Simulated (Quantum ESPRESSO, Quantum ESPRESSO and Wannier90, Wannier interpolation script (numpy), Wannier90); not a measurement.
# Strain and the Hall conductivities of CoO

How sensitive is the Hall response of CoO to the lattice?

Method: PBE, plane waves, spinors with spin–orbit coupling; Wannier interpolation, in Quantum ESPRESSO and Wannier90.

Report form: the programs' logs are mostly left out.

## 1. Set-up

Symmetry: I4/mmm, No. 139, tetragonal system. Conventional cell: a = 3.016 Å, b = 3.016 Å, c = 4.214 Å, α = 90.00°, β = 90.00°, γ = 90.00°. Nearest to Co lie 6 O at 2.11 to 2.13 Å. Nearest to O lie 6 Co at 2.11 to 2.13 Å. Farther neighbours and most contacts between anions are not listed.

The cell is taken from the Crystallography Open Database. 

## 2. The state with spin–orbit coupling, Quantum ESPRESSO

Without spin–orbit coupling the anomalous Hall conductivity of a collinear magnet vanishes, so the run uses two-component states. It also sets the energy scale for the windows of the Wannier step. With the coupling on, the direction of the moments lowers the symmetry and decides which components may be finite.

Starting order: parallel moments, majority spin along (0.00, 0.00, 1.00).

The input, scf.in:

```
&control
  calculation = 'scf', prefix = 'w', outdir = './tmp', pseudo_dir = './pseudo'
/
&system
  ibrav = 0, nat = 2, ntyp = 2
  ecutwfc = 82
  occupations = 'smearing', smearing = 'fd', degauss = 0.003675
  nbnd = 31
  noncolin = .true., lspinorb = .true.
  starting_magnetization(1) = 0.265, angle1(1) = 0.0000, angle2(1) = 0.0000
/
&electrons
  conv_thr = 1e-09, mixing_beta = 0.4, mixing_mode = 'plain', electron_maxstep = 100
/
CELL_PARAMETERS angstrom
 -1.50800000 1.50800000 2.10724754
 1.50800000 -1.50800000 2.10724754
 1.50800000 1.50800000 -2.10724754
ATOMIC_SPECIES
 Co 1.0 Co.upf
 O 1.0 O.upf
ATOMIC_POSITIONS crystal
 Co 0.00000000 0.00000000 0.00000000
 O 0.50000000 0.50000000 0.00000000
K_POINTS automatic
 10 10 10 0 0 0
```

Started as:

```sh
$ OMP_NUM_THREADS=1 mpirun -n 4 pw.x -nk 4 -in scf.in > scf.out
```

Wall time 58 s (4 MPI ranks of Arm Neoverse V2, shared host).

Read from the output:

* Fermi energy: 14.35 eV
* magnetization: 0, 0, 2.97 μB
* absolute magnetization: 2.99 μB

The run ends ferromagnetic, in the typed pattern.

## 3. Non-self-consistent run

This interface needs every point of a uniform mesh, without symmetry, and many empty states for the outer window.

The input, nscf.in:

```
&control
  calculation = 'nscf', prefix = 'w', outdir = './tmp', pseudo_dir = './pseudo', verbosity = 'low'
/
&system
  ibrav = 0, nat = 2, ntyp = 2
  ecutwfc = 82
  occupations = 'smearing', smearing = 'fd', degauss = 0.003675
  nbnd = 40
  noncolin = .true., lspinorb = .true.
  starting_magnetization(1) = 0.265, angle1(1) = 0.0000, angle2(1) = 0.0000
  nosym = .true., noinv = .true.
/
&electrons
  conv_thr = 1e-09, mixing_beta = 0.4, mixing_mode = 'plain', electron_maxstep = 100, diago_full_acc = .true.
/
CELL_PARAMETERS angstrom
 -1.50800000 1.50800000 2.10724754
 1.50800000 -1.50800000 2.10724754
 1.50800000 1.50800000 -2.10724754
ATOMIC_SPECIES
 Co 1.0 Co.upf
 O 1.0 O.upf
ATOMIC_POSITIONS crystal
 Co 0.00000000 0.00000000 0.00000000
 O 0.50000000 0.50000000 0.00000000
K_POINTS crystal
216
 0.0000000000 0.0000000000 0.0000000000 0.00462963
 0.0000000000 0.0000000000 0.1666666667 0.00462963
 0.0000000000 0.0000000000 0.3333333333 0.00462963
 ... (the rest of the uniform mesh)
```

Started as:

```sh
$ OMP_NUM_THREADS=1 mpirun -n 4 pw.x -nk 4 -in nscf.in > nscf.out
```

The job ended after 77 s (4 MPI ranks).

## 4. Overlaps, projections and spin matrices

Overlaps between neighbouring points give spreads and the position operator; the spin matrices serve the spin current.

The input, pw2wan.in:

```
&inputpp
  outdir = './tmp', prefix = 'w', seedname = 'w'
  write_mmn = .true., write_amn = .true., write_spn = .true., spn_formatted = .true., write_uHu = .true.
/
```

Started as:

```sh
$ OMP_NUM_THREADS=1 mpirun -n 4 pw2wannier90.x -in pw2wan.in > pw2wannier90.out
```

Elapsed: 85 s, on 4 MPI ranks; 5.7 min of CPU time.

## 5. Wannier90

The subspace is chosen for smoothness across the zone with the frozen states kept; with no localisation steps the functions are the projections of the trial orbitals on that subspace.

The input, w.win:

```
num_wann = 20
num_bands = 32
exclude_bands = 1-8
dis_win_max = 35.76
dis_froz_max = 15.74
dis_num_iter = 40
dis_conv_tol = 1e-7
dis_mix_ratio = 0.8
num_iter = 0
conv_tol = 1e-6
conv_window = 4
num_print_cycles = 50
guiding_centres = true
spinors = true
spn_formatted = true
write_u_matrices = true
begin projections
f=0.000000,0.000000,0.000000:s;d
f=0.500000,0.500000,0.000000:s;p
end projections
begin unit_cell_cart
ang
 -1.50800000 1.50800000 2.10724754
 1.50800000 -1.50800000 2.10724754
 1.50800000 1.50800000 -2.10724754
end unit_cell_cart
begin atoms_frac
Co 0.00000000 0.00000000 0.00000000
O 0.50000000 0.50000000 0.00000000
end atoms_frac
mp_grid = 6 6 6
begin kpoints
 0.0000000000 0.0000000000 0.0000000000
 0.0000000000 0.0000000000 0.1666666667
 0.0000000000 0.0000000000 0.3333333333
 ... (the rest of the uniform mesh)
end kpoints
```

Started as:

```sh
$ OMP_NUM_THREADS=1 mpirun -n 4 wannier90.x w > wannier90.out
```

Read from the output:

* gauge-invariant spread: 11.65 Å²
* diagonal spread: 5.47e-6 Å²
* off-diagonal spread: 3.010 Å²
* total spread: 14.66 Å²

Interpolated by postw90 (geninterp) along a path through the zone, the model misses the run's bands near the Fermi energy by 8.6 meV r.m.s. (59 meV at most).

## 6. Interpolation on dense meshes

The Berry curvature peaks sharply where spin–orbit coupling splits states near the Fermi energy, so the sum is repeated on finer meshes, and a temperature smooths the occupation step.

A script takes Wannier90's subspace and gauge as they are, with no iterations of its own, and reads the exact spin matrices. Pairs of states closer than 0.02 eV are damped in the spin and orbital sums (the key broadening serves the optics alone). Meshes are rounded to multiples of the Wannier mesh, and the results are averaged over the point group, which imposes its zeros and equalities. Vectors are given as (σ_yz, σ_zx, σ_xy). The axis is that of the majority spin, which the programs print as a positive magnetization (up less down electrons); the magnetic moment of electrons points against their spin, so papers that count along it give the other sign.

The input, berry.in:

```
seed = w
model = wannier90
reduce_mesh = true
fermi_energy = 14.34625
temperature = 200
threads = 4
electrons = 15
moments = -0.000 0.000 2.511  0.000 0.000 0.342
meshes = 42 42 42  90 90 90  132 132 132
outer_window = -6.16 35.76
frozen_window = -6.16 15.74
broadening = 0.2
plane = -0.0 -0.5 -0.5  0 1 0  0 0 1
plane_points = 61
node_window = 0.2
node_mesh = 14
```

Started as:

```sh
$ python berry.py berry.in
```

The job ended after 75 s (4 threads; peak memory 0.32 GiB).

The model follows the run's bands within 1.39 eV of the Fermi energy to 8.6 meV r.m.s. and 59 meV at worst, inside the 50 and 400 meV that were set as limits.

On the meshes from coarse to fine the Hall conductivity along the spin axis at 200 K reads -823, -823 and -823 S/cm. The last step changes it by under 1 %, so at the Fermi energy the sum has settled for this model.

On the meshes from coarse to fine the spin Hall component z:xy at 200 K reads -415, -415 and -415 (hbar/e) S/cm. The last step changes it by under 1 %, so at the Fermi energy the sum has settled for this model.

T = 200 K, mesh [132, 132, 132]; the frozen window ends at +1.4 eV, and values beyond are untested. Table of anomalous Hall conductivity, xy by shift of the Fermi energy, zero at the neutral filling:

```tsv
shift of the Fermi energy (eV)	anomalous Hall conductivity, xy (S/cm)
-1.50	4
-1.35	6.3
-1.20	-6.9
-1.05	74.8
-0.95	40.9
-0.80	-21.7
-0.65	-12.8
-0.50	14.7
-0.35	153
-0.20	91
-0.05	-508
0.00	-823
0.05	-903
0.20	-98.6
0.35	27.2
0.50	29.6
0.65	35.2
0.80	47.6
0.95	63.9
1.05	163
1.20	65.9
1.35	41.5
1.50	36
```

T = 200 K, mesh [132, 132, 132]; the frozen window ends at +1.4 eV, and values beyond are untested. Table of spin Hall conductivity, z:xy by shift of the Fermi energy, zero at the neutral filling:

shift of the Fermi energy (eV), spin Hall conductivity, z:xy ((hbar/e) S/cm) and a bar from the least value:
```
    -1.50        -31 #########################
    -1.40        -31 #########################
    -1.35        -30 #########################
    -1.25        -24 #########################
    -1.20        -20 #########################
    -1.10         14 ###########################
    -1.00         31 ############################
    -0.95         25 ############################
    -0.85         11 ###########################
    -0.75         -1 ###########################
    -0.70         -4 ##########################
    -0.60         -2 ###########################
    -0.55          4 ###########################
    -0.45         25 ############################
    -0.35         56 ##############################
    -0.30         42 #############################
    -0.20        -60 #######################
    -0.10       -195 ###############
    -0.05       -260 ###########
     0.00       -415 ##
     0.05       -456 
     0.10       -344 #######
     0.20        -62 #######################
     0.30          5 ###########################
     0.35          6 ###########################
     0.45          8 ###########################
     0.55          9 ###########################
     0.60         10 ###########################
     0.70         12 ###########################
     0.75         14 ############################
     0.85         18 ############################
     0.95         22 ############################
     1.00         26 ############################
     1.10         34 #############################
     1.20         14 ###########################
     1.25          7 ###########################
     1.35          0 ###########################
     1.40         -2 ###########################
     1.50         -4 ##########################
```

## 7. The state with spin–orbit coupling, Quantum ESPRESSO

The cell is changed (volume strain -0.030, counted from the unstrained cell), and the chain is run anew.

Starting order: parallel moments, majority spin along (0.00, 0.00, 1.00).

The cell differs from the one that the last finished run ended in (a 2.998 → 2.968 Å, b 2.998 → 2.968 Å, c 2.998 → 2.968 Å).

Edit scf.in of step 2 so:

```diff
@@ -15,5 +15,5 @@
 CELL_PARAMETERS angstrom
- -1.50800000 1.50800000 2.10724754
- 1.50800000 -1.50800000 2.10724754
- 1.50800000 1.50800000 -2.10724754
+ -1.49276664 1.49276664 2.08596075
+ 1.49276664 -1.49276664 2.08596075
+ 1.49276664 1.49276664 -2.08596075
 ATOMIC_SPECIES
```

Started as:

```sh
$ OMP_NUM_THREADS=1 mpirun -n 4 pw.x -nk 4 -in scf.in > scf.out
```

It took 57 s on 4 MPI ranks.

This step gave:

```yaml
fermi_energy: 14.97 eV
magnetization: 0, 0, 2.93 μB
absolute_magnetization: 2.95 μB
```

The run ends ferromagnetic, in the typed pattern.

## 8. Wannier90

Wannier90 is run for this member, with no localisation steps.

Edit w.win of step 5 so:

```diff
@@ -3,4 +3,4 @@
 exclude_bands = 1-8
-dis_win_max = 35.76
-dis_froz_max = 15.74
+dis_win_max = 36.78
+dis_froz_max = 16.54
 dis_num_iter = 40
@@ -22,5 +22,5 @@
 ang
- -1.50800000 1.50800000 2.10724754
- 1.50800000 -1.50800000 2.10724754
- 1.50800000 1.50800000 -2.10724754
+ -1.49276664 1.49276664 2.08596075
+ 1.49276664 -1.49276664 2.08596075
+ 1.49276664 1.49276664 -2.08596075
 end unit_cell_cart
```

Started as:

```sh
$ OMP_NUM_THREADS=1 mpirun -n 4 wannier90.x w > wannier90.out
```

This step gave:

| Quantity | Value |
| --- | --- |
| gauge-invariant spread | 11.56 Å² |
| diagonal spread | 5.49e-6 Å² |
| off-diagonal spread | 3.028 Å² |
| total spread | 14.59 Å² |

Interpolated by postw90 (geninterp) along a path through the zone, the model misses the run's bands near the Fermi energy by 8.3 meV r.m.s. (55 meV at most).

## 9. Interpolation on dense meshes

The same sums are made on Wannier90's model.

The input, berry.in:

```
seed = w
model = wannier90
reduce_mesh = true
fermi_energy = 14.97205
temperature = 200
threads = 4
electrons = 15
moments = -0.000 -0.000 2.477  -0.000 -0.000 0.334
meshes = 42 42 42  90 90 90  138 138 138
outer_window = -5.81 36.78
frozen_window = -5.81 16.54
broadening = 0.2
plane = -0.0 -0.5 -0.5  0 1 0  0 0 1
plane_points = 61
node_window = 0.2
node_mesh = 14
```

Started as:

```sh
$ python berry.py berry.in
```

It took 81 s on 4 threads; peak memory 0.31 GiB; 4.8 min of CPU time.

The model follows the run's bands within 1.5 eV of the Fermi energy to 8.3 meV r.m.s. and 55 meV at worst, inside the 50 and 400 meV that were set as limits.

On the meshes from coarse to fine the Hall conductivity along the spin axis at 200 K reads -836, -838 and -838 S/cm. The last step changes it by under 1 %, so at the Fermi energy the sum has settled for this model.

On the meshes from coarse to fine the spin Hall component z:xy at 200 K reads -430, -430 and -430 (hbar/e) S/cm. The last step changes it by under 1 %, so at the Fermi energy the sum has settled for this model.

## 10. The other members

The remaining members follow the same steps, on meshes that follow the cell. Their meshes and the values on the three meshes of the zone sum are listed; a run whose values don't stand shows the reason.

```tsv
run	SCF mesh	Wannier mesh	finest sum	net moment (μB)	Hall value where the run is magnetic, else spin Hall, on the three meshes
axial strain -0.040	10×10×10	6×6×6	132×132×132	2.92	5, -24, 8
axial strain +0.040	10×10×10	7×7×7	133×133×133	2.94	-911, -913, -911
axial strain +0.020	10×10×10	6×6×6	132×132×132	2.96	-1001, -999, -1001
```

## 11. The runs together

```tsv
run	Hall conductivity along the spin axis (S/cm)	spin Hall conductivity ((hbar/e) S/cm)	miss along the path near the Fermi energy, r.m.s. (eV)
unstrained	-823	-415	0.0086
volume strain -0.030	-838	-430	0.0083
axial strain -0.040	8	-27	0.007
axial strain +0.040	-911	-521	0.0057
axial strain +0.020	-1001	-521	0.0073
```

The runs together. The anomalous Hall conductivity by shift of the Fermi energy, zero at the neutral filling:

```tsv
shift of the Fermi energy (eV)	unstrained (S/cm)	volume strain -0.030 (S/cm)	axial strain -0.040 (S/cm)	axial strain +0.040 (S/cm)	axial strain +0.020 (S/cm)
-1.4	10.1	-7.10	-41.2	10.0	18.9
-1.2	-6.90	32.2	-3.90	-23.7	-16.7
-1.0	66.5	61	60.8	-0.3	68.6
-0.8	-21.7	6.8	-24.3	-75.4	-40.2
-0.6	-1.30	20.1	-11.0	-103	-49.9
-0.4	89.9	212	-21.6	-107	-59.3
-0.2	91	42.7	24.2	-108	-193
0.0	-823	-838	8.40	-911	-1001
0.2	-98.6	-114	-336	-76.5	-51.8
0.4	28	27.2	4.6	24.6	24.4
0.6	32.8	32.9	10.9	62.2	32.7
0.8	47.6	47.7	29.2	53.1	44.4
1.0	80.8	70.5	93.3	59.7	59.2
1.2	65.9	84.8	52.3	62.7	63.5
1.4	44.8	45.8	26.0	19.6	10.1
```

## 12. Summary of results

| Quantity | Value |
| --- | --- |
| Hall conductivity along the spin axis, unstrained | -823 S/cm |
| Hall conductivity along the spin axis, volume strain -0.030 | -838 S/cm |
| Hall conductivity along the spin axis, axial strain -0.040 | 8 S/cm, in doubt |
| Hall conductivity along the spin axis, axial strain +0.040 | -911 S/cm |
| Hall conductivity along the spin axis, axial strain +0.020 | -1001 S/cm |

**Reading.** The Hall conductivity along the spin axis spans -1001 to 8, but some of these values are in doubt, so no trend is shown. Atoms moved with the cell and were not relaxed. In doubt for axial strain -0.040: the Hall value (not converged in the mesh). The net moments of the self-consistent runs, an atom, are 1.49 μB (unstrained), 1.47 μB (volume strain -0.030), 1.46 μB (axial strain -0.040), 1.47 μB (axial strain +0.040) and 1.48 μB (axial strain +0.020). The last mesh step of the sums reaches 32 S/cm, and differences under that aren't resolved. Axial strain changes the main axis by the stated share at fixed volume. Only the intrinsic part is computed; wherever there are carriers, scattering adds side-jump and skew parts of either sign. The typed magnetic state was kept; it was not shown to be the lowest, and a real sample may order otherwise. Without a Hubbard U, semilocal functionals describe the d shells of such compounds poorly.

[Logs and program files are shortened in this print: banners, set-up blocks, solver, clock and traceback lines can be left out without a mark of their own.]

[Logs are printed without paths, hosts, clocks, repeated set-up lines and the standing remarks that a program may print on its own settings, such as how far it seeks lower states.]

[Hosts, paths, dates, database ids (printed as entryN), source tags and the programs' standing remarks are cut or masked in the printed files.]

[Where a cell is said to come from a database of computed structures, the database is the Materials Project.]

[Lattice constants of own cells that a recipe calls measured were typed without a cited source.]

[This study's Quantum ESPRESSO runs used version 7.5.]
